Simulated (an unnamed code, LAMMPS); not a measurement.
## Structural relaxation of a frame of liquid aqueous FeCl2 from 298 K (168 atoms)

Aim: bring a frame of liquid aqueous FeCl2 from 298 K (168 atoms) to a nearby minimum of the energy and see what moves.

Main program and level: unnamed code; Kohn-Sham DFT, PBE, PAW (set soft_2), plane waves.

## (1) Starting point

The cell holds 168 atoms: 55 O, 110 H, 1 Fe and 2 Cl. Its edges and angles: a = 11.886 Å, b = 11.886 Å, c = 11.886 Å, α = 90.0°, β = 90.0°, γ = 90.0°. 55 H2O, 1 Fe2+, 2 Cl- placed at random, at 1.1 g/cm³; overlaps pushed apart, then 10 ps at 398 K with divalent ions of Li, Roberts, Chakravorty and Merz (J. Chem. Theory Comput. 9, 2733 (2013)); Joung-Cheatham ions (J. Phys. Chem. B 112, 9020 (2008)); SPC/E water (Berendsen, Grigera and Straatsma, J. Phys. Chem. 91, 6269 (1987)). Snapshot after 20 ps at 298 K and fixed volume.

Before any run, some limits are plain. The network of contacts between molecules at the start is that of the classical potential that made the cell. The functional has no dispersion term, which matters for the binding between molecules or layers. The density was typed from a rule of thumb and may lie off the real one at this temperature. Without a Hubbard term or exact exchange, open shells on Fe are likely too delocalised. The Brillouin zone is sampled at Γ only, in a cell whose shortest periodic width is 12 Å.

## (2) The classical run that made the cell

A classical potential makes the cell.

This step: classical MD, divalent ions of Li, Roberts, Chakravorty and Merz (J. Chem. Theory Comput. 9, 2733 (2013)); Joung-Cheatham ions (J. Phys. Chem. B 112, 9020 (2008)); SPC/E water (Berendsen, Grigera and Straatsma, J. Phys. Chem. 91, 6269 (1987)) (LAMMPS 22 Jul 2025 - Update 4).

File in.lmp:

```
# liquid aqueous FeCl2
units real
atom_style full
boundary p p p
bond_style harmonic
angle_style harmonic
dihedral_style opls
improper_style harmonic
special_bonds lj 0 0 0.5 coul 0 0 0.75
read_data data.lmp
neigh_modify delay 0 every 1 check yes one 4000
comm_modify cutoff 12.0
timestep 0.5
thermo_style custom step time temp pe press density
thermo_modify norm yes
# push overlapping molecules apart
pair_style soft 2.6
pair_coeff * * 0.0
variable a equal ramp(1,60)
fix ad all adapt 1 pair soft a * * v_a
velocity all create 398 711784 mom yes dist gaussian
fix lim all nve/limit 0.03
fix lan all langevin 398 398 50 711785 zero yes
thermo 1000
run 3000 post no
unfix ad
pair_style lj/cut/coul/long 9.0
pair_modify mix arithmetic tail yes
pair_coeff 1 1 0.1553 3.1660   # O
pair_coeff 2 2 0.0000 1.0000   # H
pair_coeff 3 3 0.0095 2.4126   # Fe
pair_coeff 4 4 0.0128 4.8305   # Cl
kspace_style pppm 1.0e-4
thermo 100
# [... 17 lines left out ...]
compute msd all msd com yes
thermo 5000
fix md all nvt temp 298 298 100
run 20000 post no
print "== T298: mean square displacement over the hold $(c_msd[4]:%.2f) A^2"
unfix md
uncompute msd
write_dump all custom T298.dump id type xs ys zs modify sort id
```

Launch:

```console
$ lmp -in in.lmp -log none -nocite
```

Numbers of over 12 decimals in the logs are rounded to 6 here.

Log:

```text
LAMMPS (22 Jul 2025 - Update 4)
Reading data file ...
  orthogonal box = (0 0 0) to (11.8865 11.8865 11.8865)
  168 atoms
  orthogonal box = (0 0 0) to (11.8865 11.8865 11.8865)
  110 bonds
  55 angles
   Step          Time           Temp          PotEng         Press         Density
         0   0              398            0.24254918     9680.1534      1.1049988
      1000   500            394.62189      0.87744604     37865.551      1.1049988
      2000   1000           380.41129      0.84779701     37900.777      1.1049988
      3000   1500           385.98054      0.82375149     53502.299      1.1049988
PPPM initialization ...
  G vector (1/distance) = 0.30777292
  grid = 8 8 8
  estimated relative force accuracy = 5.3911169e-05
   Step          Time           Temp          PotEng         Press         Density
      3000   1500           385.98054      0.42800173     60186.714      1.1049988
      3100   1550           385.98054     -7.4809395     -3590.4161      1.1049988
      3200   1600           385.98054     -7.7717493     -3354.7311      1.1049988
      3300   1650           385.98054     -7.9733033      363.50538      1.1049988
Minimization stats:
  Stopping criterion = max iterations
  Energy initial, next-to-last, final =
     0.428001728993443  -7.97088398419196  -7.97330325492243
  Force two-norm initial, final = 881.98236 16.867191
  Iterations, force evaluations = 300 581
   Step          Time           Temp          PotEng         Press         Density
         0   0              398           -7.9733033      526.36245      1.1049988
      1000   500            402.12551     -6.9361476     -11560.107      1.1049988
      2000   1000           369.45712     -6.7576258      297.17628      1.1049988
   Step          Time           Temp          PotEng         Press         Density
      2000   1000           550.88696     -7.371968      -8488.9646      1.1049988
[... 5 lines left out ...]
   Step          Time           Temp          PotEng         Press         Density
[... 4 lines left out ...]
   Step          Time           Temp          PotEng         Press         Density
[... 2 lines left out ...]
     25000   24000          304.67134     -7.4509814     -923.8104       1.1049988
     30000   29000          288.53659     -7.2827964      467.89792      1.1049988
     35000   34000          282.62854     -7.3614852      206.10322      1.1049988
     37000   36000          300.93558     -7.4494097      1437.4268      1.1049988
== T298: mean square displacement over the hold 21.61 A^2
```

The input also reads data.lmp (atoms, bonds and types; not printed here).

## (3) Single point at the start

A single point comes first, to see the forces before anything moves.

File input.yaml:

```yaml
crystal:
  lattice:
    - [11.8865, 0.0, 0.0]
    - [0.0, 11.8865, 0.0]
    - [0.0, 0.0, 11.8865]
  atoms:
    - { symbol: O, position: [0.93317, 0.61613, 0.7137] }
    - { symbol: H, position: [0.95758, 0.69107, 0.74312] }
    - { symbol: H, position: [0.86131, 0.59338, 0.75106] }
    - { symbol: O, position: [0.24308, 0.85069, 0.42111] }
    - { symbol: H, position: [0.2258, 0.83097, 0.50105] }
    - { symbol: H, position: [0.23964, 0.78126, 0.37372] }
    - { symbol: O, position: [0.47327, 0.16558, 0.2637] }
    - { symbol: H, position: [0.4915, 0.20885, 0.33351] }
    - { symbol: H, position: [0.4044, 0.19795, 0.22783] }
    - { symbol: O, position: [0.91358, 0.2927, 0.87126] }
    - { symbol: H, position: [0.97124, 0.35294, 0.86012] }
    - { symbol: H, position: [0.95067, 0.2173, 0.86724] }
    - { symbol: O, position: [0.42673, 0.08385, 0.84705] }
    - { symbol: H, position: [0.42651, 0.16757, 0.83878] }
    - { symbol: H, position: [0.41589, 0.0482, 0.77162] }
    - { symbol: O, position: [0.6371, 0.07062, 0.93603] }
    - { symbol: H, position: [0.68418, 0.02061, 0.88745] }
    - { symbol: H, position: [0.55602, 0.0613, 0.91561] }
    - { symbol: O, position: [0.30933, 0.31491, 0.18322] }
    - { symbol: H, position: [0.36359, 0.35807, 0.13557] }
    - { symbol: H, position: [0.25041, 0.3671, 0.21292] }
    - { symbol: O, position: [0.69572, 0.3077, 0.81211] }
    - { symbol: H, position: [0.65307, 0.23575, 0.82112] }
    - { symbol: H, position: [0.77204, 0.29958, 0.84657] }
    - { symbol: O, position: [0.95185, 0.06396, 0.10662] }
    - { symbol: H, position: [0.87983, 0.02506, 0.12604] }
    - { symbol: H, position: [0.95223, 0.083, 0.02467] }
    - { symbol: O, position: [0.64855, 0.99914, 0.63015] }
    - { symbol: H, position: [0.67169, 0.9447, 0.68997] }
    - { symbol: H, position: [0.71692, 0.03587, 0.59769] }
    - { symbol: O, position: [0.65879, 0.81272, 0.39474] }
    - { symbol: H, position: [0.73838, 0.82944, 0.41626] }
    [... 130 atom lines left out ...]
    - { symbol: O, position: [0.28927, 0.42586, 0.52956] }
    - { symbol: H, position: [0.33363, 0.45365, 0.46369] }
    - { symbol: H, position: [0.33214, 0.44055, 0.60044] }
    - { symbol: Fe, position: [0.07819, 0.06035, 0.23226], spin: 4.0 }
    - { symbol: Cl, position: [0.07673, 0.05133, 0.88373] }
    - { symbol: Cl, position: [0.15743, 0.66682, 0.18844] }
magnetization:
  spin_polarized: true
kpoints:
  mp_grid: { grid: [1, 1, 1] }
hamiltonian:
  xc: pbe
scf:
  occupations: { method: fermi_dirac, width: 0.025 }
  lower_state_search: "off"
output:
  forces: true
  stress: true
  populations: true
  dos:
    method: { smearing: { sigma: 0.08 } }
    de: 0.1
    projected: { site_lists: { Cl: [Cl], Fe: [Fe], H: [H], O: [O] } }
  eigenvalues: true
```

Launch:

```console
$ dft run input.yaml --threads 4 --pin off --max-ram 8192MiB --backend cpu --events-out ev --progress --plain --runs-dir out
```

Log:

```text
Engine: dft, aarch64-unknown-linux-gnu
Pseudopotentials: kind: paw
Pseudopotential: O, paw, valence charge 6, recommended cutoff 420 eV (normal), O.paw
Pseudopotential: H, paw, valence charge 1, recommended cutoff 420 eV (normal), H.paw
Pseudopotential: Fe, paw, valence charge 16, recommended cutoff 420 eV (normal), Fe.paw
Pseudopotential: Cl, paw, valence charge 7, recommended cutoff 420 eV (normal), Cl.paw
Functional definition: PBE
  parameter kappa = 0.804
  parameter beta = 0.066725
  exchange = pbe_x(kappa = kappa, mu = beta*pi^2/3)
  correlation = pbe_c(beta = beta)
Crystal: 168 atoms, lattice volume = 1679.430 Å³
Basis set: ecut = 420 eV, 32795 PW (Γ), exchange–correlation on 160×160×160 points (8 copies of the dense FFT grid, shifted against one another)
Bands: 405, of which v1, the nominal top of the filled ones, is band 235 counted from 1 (234 counted from 0)
Symmetry: 1 space group operations
Space group: P1 (ITA 1), of the structure as read, at distance tolerance 1.2e-4 Å
Magnetic group: BNS 1.1 (UNI 1), of the structure as read, at distance tolerance 1.2e-4 Å
k-points: 1
Non-local potential: O, projectors of the file, l = 0: 2, l = 1: 2, l = 2: 1
Non-local potential: H, projectors of the file, l = 0: 2, l = 1: 1
Non-local potential: Fe, projectors of the file, l = 0: 3, l = 1: 2, l = 2: 3, l = 3: 1
Non-local potential: Cl, projectors of the file, l = 0: 2, l = 1: 2, l = 2: 2
PAW form: soft (Blöchl's): semilocal exchange-correlation on the pseudo side does not see the compensation charge
PAW one-centre angular grid: O, 110 points (default); XC on 64 Gauss nodes
PAW one-centre angular grid: H, 110 points (default); XC on 64 Gauss nodes
PAW one-centre angular grid: Fe, 590 points (default); XC on 64 Gauss nodes
PAW one-centre angular grid: Cl, 110 points (default); XC on 64 Gauss nodes
Starting moments: Σ|m| = 4 μB on 1 of 168 sites
Initial wavefunctions: pseudopotential atomic-orbital guess
Functional: x = pbe(κ = 0.804, μ = 0.219515), c = pbe(β = 0.066725)
SCF iter   1: F=—  HF=-39725.116604 eV  |F-HF|=—  |Δ(HF+E_count)|=         —  Δρ=1.11e-1 (↑6.11e-2 ↓1.11e-1)  dr2=5.86e2  dr2_m=1.99e1  M=0.001 μB ∫|m|=0.296 μB  β_m=0.30  ethr=3.10e-3  ⟨swp⟩=6.5  Hψ=4007  notcnv=0  defer=129
preconditioner: auto → Resta (q_TF=auto, 2.207 Å⁻¹)  ε∞=2.0  [insulator: Δε(μ)=0.252 eV  Ē_g=18.846 eV  σ=0.025 eV  W_gap=0.99  n_scr=304 (ndim 8)  ℏωp=19.2 eV  f_vac=0.147  D(μ)=1.25/eV (n_scr^D=0)  ε∞_Penn≈2.0]
spin=Collinear: Resta preconditioning applied to the charge; magnetization (m = ρ↑ − ρ↓) channel mixes plain (no charge-response kernel on spin).
SCF iter   2: F=—  HF=-39658.551612 eV  |F-HF|=—  |Δ(HF+E_count)|=    6.66e1  Δρ=1.07e-1 (↑1.07e-1 ↓4.27e-2)  dr2=4.85e2  dr2_m=1.98e1  M=0.004 μB ∫|m|=0.262 μB  β_m=0.30  ethr=3.10e-3  ⟨swp⟩=5.0  Hψ=1945  notcnv=0  defer=318
Mixer restart at iter 2: flushing history
spin-set hold released at iteration 2 (the charge has settled, or the pull on large starting moments outlasts its swing): the magnetisation degrees of freedom join the quasi-Newton model from the next iteration; the mixer history was flushed
SCF iter   3: F=—  HF=-39698.952767 eV  |F-HF|=—  |Δ(HF+E_count)|=    4.04e1  Δρ=9.32e-2 (↑4.70e-2 ↓9.32e-2)  dr2=4.44e2  dr2_m=9.55e0  M=-0.002 μB ∫|m|=0.198 μB  β_m=0.24  ethr=3.10e-3  ⟨swp⟩=4.0  Hψ=1908  notcnv=0  defer=323
SCF iter   4: F=—  HF=-39625.289634 eV  |F-HF|=—  |Δ(HF+E_count)|=    7.37e1  Δρ=3.76e-2 (↑2.62e-2 ↓3.76e-2)  dr2=1.01e2  dr2_m=1.03e0  M=1.991 μB ∫|m|=2.053 μB  β_m=0.37  ethr=3.10e-3  ⟨swp⟩=3.0  Hψ=1560  notcnv=0  defer=322
SCF iter   5: F=—  HF=-39623.832141 eV  |F-HF|=—  |Δ(HF+E_count)|=    1.46e0  Δρ=4.00e-2 (↑2.25e-2 ↓4.00e-2)  dr2=6.42e1  dr2_m=2.71e0  M=4.000 μB ∫|m|=4.075 μB  β_m=0.33  ethr=3.10e-3  ⟨swp⟩=3.5  Hψ=1433  notcnv=0  defer=324
SCF iter   6: F=—  HF=-39619.052801 eV  |F-HF|=—  |Δ(HF+E_count)|=    4.78e0  Δρ=1.74e-2 (↑1.30e-2 ↓1.74e-2)  dr2=4.81e0  dr2_m=2.09e0  M=4.000 μB ∫|m|=4.034 μB  β_m=0.67  ethr=3.10e-3  ⟨swp⟩=2.5  Hψ=1421  notcnv=0  defer=322
SCF iter   7: F=—  HF=-39619.107608 eV  |F-HF|=—  |Δ(HF+E_count)|=   5.48e-2  Δρ=2.51e-2 (↑6.31e-3 ↓2.51e-2)  dr2=1.26e1  dr2_m=3.02e0  M=5.004 μB ∫|m|=5.034 μB  β_m=0.79  ethr=1.02e-3  ⟨swp⟩=2.5  Hψ=1362  notcnv=0  defer=324
SCF iter   8: F=—  HF=-39619.711156 eV  |F-HF|=—  |Δ(HF+E_count)|=   6.04e-1  Δρ=1.09e-2 (↑8.82e-3 ↓1.09e-2)  dr2=3.74e0  dr2_m=2.81e-1  M=4.000 μB ∫|m|=4.095 μB  β_m=0.61  ethr=1.02e-3  ⟨swp⟩=3.0  Hψ=1671  notcnv=0  defer=322
SCF iter   9: F=—  HF=-39618.955396 eV  |F-HF|=—  |Δ(HF+E_count)|=   7.56e-1  Δρ=6.98e-3 (↑4.62e-3 ↓6.98e-3)  dr2=1.29e0  dr2_m=1.88e-1  M=4.000 μB ∫|m|=4.077 μB  β_m=0.81  ethr=7.95e-4  ⟨swp⟩=2.5  Hψ=1093  notcnv=0  defer=322
[...]
SCF iter  18: F=—  HF=-39618.575147 eV  |F-HF|=—  |Δ(HF+E_count)|=   6.07e-6  Δρ=2.34e-4 (↑2.33e-5 ↓2.34e-4)  dr2=1.22e-3  dr2_m=1.94e-4  M=4.042 μB ∫|m|=4.109 μB  β_m=0.79  ethr=1.61e-7  ⟨swp⟩=3.0  Hψ=1100  notcnv=0  defer=322
SCF iter  19: F=—  HF=-39618.575141 eV  |F-HF|=—  |Δ(HF+E_count)|=   5.93e-6  Δρ=1.42e-4 (↑4.05e-5 ↓1.42e-4)  dr2=5.23e-4  dr2_m=5.54e-5  M=4.039 μB ∫|m|=4.105 μB  β_m=0.70  ethr=1.61e-7  ⟨swp⟩=2.0  Hψ=730  notcnv=0  defer=322
SCF iter  20: F=—  HF=-39618.575113 eV  |F-HF|=—  |Δ(HF+E_count)|=   2.77e-5  Δρ=4.58e-5 (↑1.22e-5 ↓4.58e-5)  dr2=4.21e-5  dr2_m=8.48e-6  M=4.032 μB ∫|m|=4.099 μB  β_m=0.68  ethr=1.11e-7  ⟨swp⟩=2.0  Hψ=958  notcnv=0  defer=322
SCF iter  21: F=—  HF=-39618.575071 eV  |F-HF|=—  |Δ(HF+E_count)|=   4.24e-5  Δρ=3.08e-5 (↑7.68e-6 ↓3.08e-5)  dr2=2.26e-5  dr2_m=3.07e-6  M=4.033 μB ∫|m|=4.099 μB  β_m=0.66  ethr=8.96e-9  ⟨swp⟩=2.0  Hψ=1353  notcnv=0  defer=322
SCF iter  22: F=—  HF=-39618.575070 eV  |F-HF|=—  |Δ(HF+E_count)|=   5.48e-7  Δρ=1.47e-5 (↑4.84e-6 ↓1.47e-5)  dr2=4.46e-6  dr2_m=6.79e-7  M=4.033 μB ∫|m|=4.099 μB  β_m=0.66  ethr=4.81e-9  ⟨swp⟩=2.0  Hψ=958  notcnv=0  defer=322
SCF iter  23: F=—  HF=-39618.575072 eV  |F-HF|=—  |Δ(HF+E_count)|=   1.47e-6  Δρ=2.91e-5 (↑2.64e-6 ↓2.91e-5)  dr2=2.05e-5  dr2_m=2.92e-6  M=4.035 μB ∫|m|=4.101 μB  β_m=0.66  ethr=9.49e-10  ⟨swp⟩=3.0  Hψ=960  notcnv=0  defer=322
SCF iter  24: F=—  HF=-39618.575070 eV  |F-HF|=—  |Δ(HF+E_count)|=   1.17e-6  Δρ=3.14e-6 (↑1.11e-6 ↓3.14e-6)  dr2=1.15e-7  dr2_m=3.62e-8  M=4.034 μB ∫|m|=4.100 μB  β_m=0.80  ethr=9.49e-10  ⟨swp⟩=2.5  Hψ=959  notcnv=0  defer=322
SCF iter  25: F=—  HF=-39618.575070 eV  |F-HF|=—  |Δ(HF+E_count)|=   9.68e-8  Δρ=2.82e-6 (↑9.94e-7 ↓2.82e-6)  dr2=1.93e-7  dr2_m=2.39e-8  M=4.034 μB ∫|m|=4.100 μB  β_m=0.80  ethr=2.13e-11  ⟨swp⟩=15.5  Hψ=6144  notcnv=0
SCF iter  26: F=—  HF=-39618.575070 eV  |F-HF|=—  |Δ(HF+E_count)|=   1.74e-8  Δρ=2.04e-6 (↑9.34e-7 ↓2.04e-6)  dr2=1.26e-7  dr2_m=8.76e-9  M=4.034 μB ∫|m|=4.100 μB  β_m=0.65  ethr=2.45e-11  ⟨swp⟩=2.0  Hψ=958  notcnv=0
SCF iter  27: F=-39618.575070 eV  HF=-39618.575070 eV  |F-HF|=1.19e-8  |Δ(HF+E_count)|=   1.13e-8  Δρ=6.88e-7 (↑3.01e-7 ↓6.88e-7)  dr2=1.40e-8  dr2_m=1.17e-9  M=4.034 μB ∫|m|=4.100 μB  ethr=2.13e-11  ⟨swp⟩=3.0  Hψ=1758  notcnv=0
SCF 1 converged in 27 iterations: F = -39618.575070 eV  dr2 = 1.40e-8
  greatest PAW one-centre occupation: 1.005 electrons in one spin orbital (limit 2), on the Fe atom at site 165 (counted from 0), in its partial waves of l = 1
SCF converged after 27 iterations
Magnetization: 4.0337 μB (237.0169 up, 232.9831 down)
Absolute magnetization: 4.1000 μB (∫|ρ↑−ρ↓|, with the PAW one-centre terms)
Spin contamination: 0.0270 ħ² per cell (⟨S²⟩ above its minimum at these occupations)
Per-site moments (μB) at R_I (Å): [(-1.5528238485049055e-5, 0.412485), (-3.892261278884521e-6, 0.412491), (-3.909421837921539e-6, 0.412485), (0.000234073, 0.412505), (1.2140371979933002e-5, [...]
Free energy (F): -39618.575070 eV
Harris-Foulkes:  -39618.575070 eV  (|F-HF|=1.19e-8)
Internal energy: -39618.567564 eV  (E = F + TS)
E sigma→0 (E₀):  -39618.571317 eV
Entropy (-TS):   -0.007506 eV (-0.045 meV/atom)
Fermi energy:    2.057119 eV
--- Per-component energies (eV) ---
  E_band       = -4704.959250
  E_kinetic    = 11771.568731
  E_local      = -41174.503701  (includes V_loc(G=0)·N_el)
  E_nonlocal   = 3120.948114
  E_hartree    = 15359.611968
  E_xc         = -5319.746626
  E_vxc        = -6770.073359  (∫ρ·V_xc dr)
  E_paw        = -11473.890821  (= ΣΔE_a)
  E_vpaw       = -2372.141110  (= ΣTr[D̂ρ^β])
  E_aug_tail   = 0.011819  (compensation charges beyond the density's cutoff)
  E_ewald      = -11902.567048
  E_smearing   = -0.007506  (= −TS)
  E_closure    = 0.000000  (closes the sum)
  Σ components = -39618.575070   (vs F -39618.575070, Δ=0.00e0)
--- Forces (eV/Å), atoms counted from 1 ---
  atom   1  O      0.30915796    -0.17160239     0.19701566
  atom   2  H     -0.92151219    -0.40963395    -0.12212317
  atom   3  H      0.09662096     0.50896739     0.15932252
  atom   4  O      0.28224575    -0.73976101     0.07605246
  atom   5  H     -0.03729826    -0.51204197    -1.35763358
  atom   6  H     -0.24950051     0.72481495     0.96372455
  atom   7  O     -0.17969160     0.33971307    -0.08633816
  atom   8  H     -0.36409300    -0.51987932    -0.51143670
  atom   9  H      0.65591534     0.13588511     0.86329782
  atom  10  O      0.21454353    -0.83455559     0.46428536
  atom  11  H      0.04675245    -0.39718568    -0.01129610
  atom  12  H     -0.21857614     1.04336483    -0.08763213
  atom  13  O     -0.34606628    -0.79705675    -0.14914135
  atom  14  H      0.03323984    -0.44481111    -0.37603807
[...]
atom 167  Cl    -0.08044950     0.20048567    -0.39174174
  atom 168  Cl    -0.15175204    -0.48374126     0.15769820
  max |Σ_I F_I| component: 1.19e-5 eV/Å
--- Stress (GPa, compression-positive) ---
       -1.399449      -0.413501      -0.002761
       -0.413502      -1.242166       0.200399
       -0.002760       0.200402      -1.315797
  P = ⅓ Tr σ = -1.3191 GPa (-13.191 kbar)
--- Band table (eV) ---
  k-point 0 ↑: bands = ["-87.7048", "-54.7313", "-53.5240", "-53.0434", [... 389 levels ...], "11.2533", "11.3021", "11.3348", "11.3515", "11.3729", "11.4046", "11.4178", "11.4571", "11.5074", "11.5217", "11.5877", "11.6241"]
  k-point 0 ↓: bands = ["-83.4658", "-49.9558", "-49.5819", "-49.3668", [... 389 levels ...], "11.2655", "11.3229", "11.3490", "11.3652", "11.3899", "11.4254", "11.4324", "11.4959", "11.5177", "11.5526", "11.5957", "11.6350"]
--- Löwdin populations: 168 sites ---
  site symbol       q [e]    m [muB]
     0      O      6.6754    -0.0000
     1      H      0.6190    -0.0001
     2      H      0.6036    -0.0001
[...]
167     Cl      7.5240     0.0014
  spilling = 0.010399 (of n_electrons = 470.000000)
```

Elapsed: 81 s, on 4 threads of Arm Neoverse V2, shared host; peak memory 3.7 GiB.

Reading the cycles: dr2 is the Hartree energy of the density residual (eV), the measure of convergence; HF is the Harris–Foulkes estimate of the energy, which meets the free energy F at convergence.

Numbers from this run:

| Property | Result |
| --- | --- |
| free energy | -39618.5751 eV |
| free energy per atom | -235.8249 eV/atom |
| SCF cycles | 27 |
| pressure | -1.319 GPa |
| r.m.s. force component | 0.5096 eV/Å |
| longest force | 1.691 eV/Å |
| Fermi energy | 2.057 eV |
| gap (highest filled to lowest empty level) | 0.1875 eV |
| levels partly filled by over 2 per cent | 1 |
| total moment | 4.034 μB |
| absolute moment | 4.1 μB |
| spilling of the projection | 0.0104 |

The r.m.s. force component of 0.51 eV/Å and the pressure of -1.3 GPa set the starting point.

Neighbours are counted within 1.21 Å (H-O), 2.58 Å (O-Fe).

Length of the force by element and coordination:

| element | coordination | atoms | mean length of the force (eV/Å) | spread | least | most |
| --- | --- | --- | --- | --- | --- | --- |
| Cl | all | 2 | 0.489 | 0.0418 | 0.447 | 0.531 |
| Fe | all | 1 | 1.18 | 0 | 1.18 | 1.18 |
| H | all | 110 | 0.890 | 0.308 | 0.199 | 1.55 |
| O | all | 55 | 0.680 | 0.328 | 0.138 | 1.69 |
| O | 2 | 49 | 0.612 | 0.245 | 0.138 | 1.05 |
| O | 3 | 6 | 1.24 | 0.378 | 0.520 | 1.69 |

[end of part 1 of 3]

[Logs are printed without paths, hosts, clocks, repeated set-up lines and the standing remarks that a program may print on its own settings, such as how far it seeks lower states.]

[Hosts, paths, dates, database ids (printed as entryN), source tags and the programs' standing remarks are cut or masked in the printed files.]
